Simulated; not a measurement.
# Predicting a coupling of SrFe2As2 from a short series in isotropic strain

How does one exchange coupling of SrFe2As2 follow strain? One row of the series is withheld as a test of the fit.

Program: an electronic-structure code. Level of theory: PBE; plane-wave spin-polarised DFT, collinear, default PAW files, exchange couplings from one run's states. Results are calculated unless marked as measured.

In doubt: couplings from runs with rigid moments are approximate, which bears on exchange couplings and what follows from them.

**1. The structure**

It takes space group Fmmm (No. 69, orthorhombic). Conventional cell: a = 5.518 Å, b = 5.578 Å, c = 12.296 Å, α = 90.00°, β = 90.00°, γ = 90.00°. Nearest to Sr lie 8 As at 3.24 to 3.27 Å. Nearest to Fe lie 4 As at 2.39 Å. As has 4 Fe at 2.39 Å and 4 Sr at 3.24 to 3.27 Å nearest. Farther neighbours are not listed.

Structure file:

```cif
data_structure
_symmetry_space_group_name_H-M 'P 1'
_symmetry_Int_Tables_number 1
_cell_length_a 6.7513
_cell_length_b 13.4776
_cell_length_c 8.7191
_cell_angle_alpha 25.524
_cell_angle_beta 39.257
_cell_angle_gamma 33.812
_cell_volume 189.23
loop_
_atom_site_label
_atom_site_type_symbol
_atom_site_fract_x
_atom_site_fract_y
_atom_site_fract_z
_atom_site_occupancy
Sr1 Sr 0.00000 0.00000 0.00000 1
Sr2 Sr 0.00000 0.50000 0.00000 1
Fe3 Fe 0.75000 0.00000 0.75000 1
Fe4 Fe 0.75000 0.50000 0.75000 1
Fe5 Fe 0.25000 0.00000 0.25000 1
Fe6 Fe 0.25000 0.50000 0.25000 1
As7 As 0.36120 0.86120 0.63880 1
As8 As 0.36120 0.36120 0.63880 1
As9 As 0.63880 0.13880 0.36120 1
As10 As 0.63880 0.63880 0.36120 1
```

**2. The reference run**

File input.yaml:

```yaml
crystal:
  lattice:
    - [0.0, 2.78915, 6.14825]
    - [5.5175, 0.0, 12.2965]
    - [5.5175, 2.78915, 6.14825]
  atoms:
    - { symbol: Sr, position: [0.0, 0.0, 0.0] }
    - { symbol: Sr, position: [0.0, 0.5, 0.0] }
    - { symbol: Fe, position: [0.75, 0.0, 0.75], spin: 1.9 }
    - { symbol: Fe, position: [0.75, 0.5, 0.75], spin: -1.9 }
    - { symbol: Fe, position: [0.25, 0.0, 0.25], spin: 1.9 }
    - { symbol: Fe, position: [0.25, 0.5, 0.25], spin: -1.9 }
    - { symbol: As, position: [0.3612, 0.8612, 0.6388] }
    - { symbol: As, position: [0.3612, 0.3612, 0.6388] }
    - { symbol: As, position: [0.6388, 0.1388, 0.3612] }
    - { symbol: As, position: [0.6388, 0.6388, 0.3612] }
magnetization:
  spin_polarized: true
kpoints:
  mp_grid: { grid: [10, 5, 10] }
  band_path:
    path:
      - [0.0, 0.0, 0.0]
      - [-0.5, -1.0, -0.5]
      - [-0.3014494474, -1.0, -0.3014494474]
      - [0.3014494474, 0.0, 0.3014494474]
      - [0.0, 0.0, 0.0]
      - [0.0, -0.5, -0.5]
      - [0.3014494474, -0.5, -0.1985505526]
    npoints: 11
hamiltonian:
  xc: pbe
scf:
  occupations: { method: fermi_dirac, width: 0.15 }
  lower_state_search: "off"
output:
  write_bands: true
  eigenstates:
    nscf_kmesh: { grid: [10, 5, 10] }
    top_band: c144
    exchange_couplings: { magnetic: [{ species: Fe }] }
checkpoint:
  read: ground.run
```

Run with:

```bash
> dft run input.yaml --threads 4 --pin off --max-ram 8192MiB --backend cpu --events-out ev --progress --plain --runs-dir out
```

Numbers of over 12 decimals in the logs are rounded to 6 here.

Output:

```text
[...]
k-point 0 ↑: bands = [... 68 lower, 11.6821, 11.8187, 11.9908, 12.4618, 12.7464, 13.0473, 13.2022, 13.4095, ... 17 higher]
  k-point 1 ↑: bands = [... 68 lower, 11.7454, 11.8820, 11.9757, 12.3857, 12.8170, 13.0446, 13.1664, 13.3153, ... 17 higher]
  k-point 2 ↑: bands = [... 68 lower, 11.8197, 11.9792, 12.0067, 12.3350, 12.8639, 13.0473, 13.1226, 13.2073, ... 17 higher]
  k-point 92 ↓: bands = [... 68 lower, 11.7927, 11.8457, 12.4237, 12.4353, 12.4523, 12.8196, 13.4635, 13.5341, ... 17 higher]
[key lines of the parts left out:]
SCF converged after 3 iterations
Magnetization: -0.0000 μB (72.0000 up, 72.0000 down)
Free energy (F): -44440.649899 eV
Fermi energy:    12.573982 eV
```

Run time: 5.4 min. Hardware: 4 threads of Arm Neoverse V2, shared host; peak memory 3.7 GiB; 21 min of CPU time.

No rotation is typed; constrained moments failed or did not fit here, and the run fell back to rigid ones.

The state is antiferromagnetic, the couplings are taken by the formula for rigid moments, and E = −Σ J_ij e_i·e_j over ordered pairs of unit vectors. The series follows the Fe–Fe pairs at 2.79 Å that are the strongest in this run. The other runs scale the cell and the atoms with it by 1 + ε, without relaxing, and converge the same order anew.

**3. The series**

| strain ε (%) | J (meV) | mean-field temperature (K) | largest moment (μB) | cheapest rotation on the mesh | gap |
| --- | --- | --- | --- | --- | --- |
| -4 | -5.409 | 235 | 1.00 | not negative | none |
| -2 | ? | ? | ? | ? | ? |
| 0 | -21.23 | 625 | 1.95 | not negative | none |
| +2 | -23.29 | 727 | 2.25 | not negative | none |

The cheapest rotation is the lowest energy of a small turn of the moments; a negative one marks a state that is not the lowest by its couplings. Wanted: J at strain ε = -2 %.

**4. The fit**

J is a net of several terms, and no law is assured; as a first guess try a power of the distance, |J| ∝ d^(−n), a straight line of ln|J| against ln(1 + ε): ln|J| = a + b ln(1 + ε), with n = −b.

| x = ln(1 + ε) | y = ln\|J\| | x − x̄ | y − ȳ | fit |
| --- | --- | --- | --- | --- |
| -0.04082 | 1.688 | -0.0338 | -0.942 | 1.769 |
| 0 | 3.055 | 0.00701 | 0.425 | 2.809 |
| 0.01980 | 3.148 | 0.0268 | 0.518 | 3.314 |

With x̄ = -0.007006 and ȳ = 2.631, least squares gives b = Σ(x − x̄)(y − ȳ)/Σ(x − x̄)² = 25.49 and a = ȳ − b x̄ = 2.809. At x = -0.02020 the line gives y = 2.294, so J = -9.92 meV.

**5. Summary of results**

```yaml
j_predicted_by_the_fit: -9.92 meV
j_of_the_withheld_run: -14.7 meV
mean_field_temperature_of_the_withheld_run: 440 K
largest_moment_of_the_withheld_run: 1.50 μB
its_cheapest_rotation_and_gap: not negative, none
```

**Reading.** The fit predicts -9.92 meV, and the withheld run gave -14.7 meV: a miss of 33 %. The line holds the rows used within 22 % of J, so this law does not describe the series. No exponent is read from so poor a fit.

To bear in mind: Computed site moments are counted inside spheres whose size follows the cell. Couplings at rigid moments can miss size and sign. Atoms were strained with the cell and not relaxed. Temperatures are mean-field values for classical spins, which lie above the model's own transition. Against total energies, these couplings put the other orders at 96 meV («antiferro q=(0,1/2,1/2) +−−+», self-consistent 13), 81 meV («antiferro +−», self-consistent 52), 87 meV («antiferro q=(1/2,1/2,0) +−+−», self-consistent 62) and 160 meV («ferro ++», self-consistent 107) a magnetic atom above «antiferro q=(0,1/2,1/2) +−+−» (free energies at a smearing of 0.15 eV; pairs out to 10.3 Å, the last 1 Å of which moves the sums by up to 0.62 meV; q in fractions of the reciprocal vectors of the smallest cell). The cell is a database entry; whether it is the phase that this substance takes at low temperature was not checked, so the results belong to this structure alone. The program's own search for lower states was off in the run that this rests on.

[Logs and program files are shortened in this print: banners, set-up blocks, solver, clock and traceback lines can be left out without a mark of their own.]

[Logs are printed without paths, hosts, clocks, repeated set-up lines and the standing remarks that a program may print on its own settings, such as how far it seeks lower states.]

[Hosts, paths, dates, database ids (printed as entryN), source tags and the programs' standing remarks are cut or masked in the printed files.]

[Where a cell is said to come from a database of computed structures, the database is the Materials Project.]
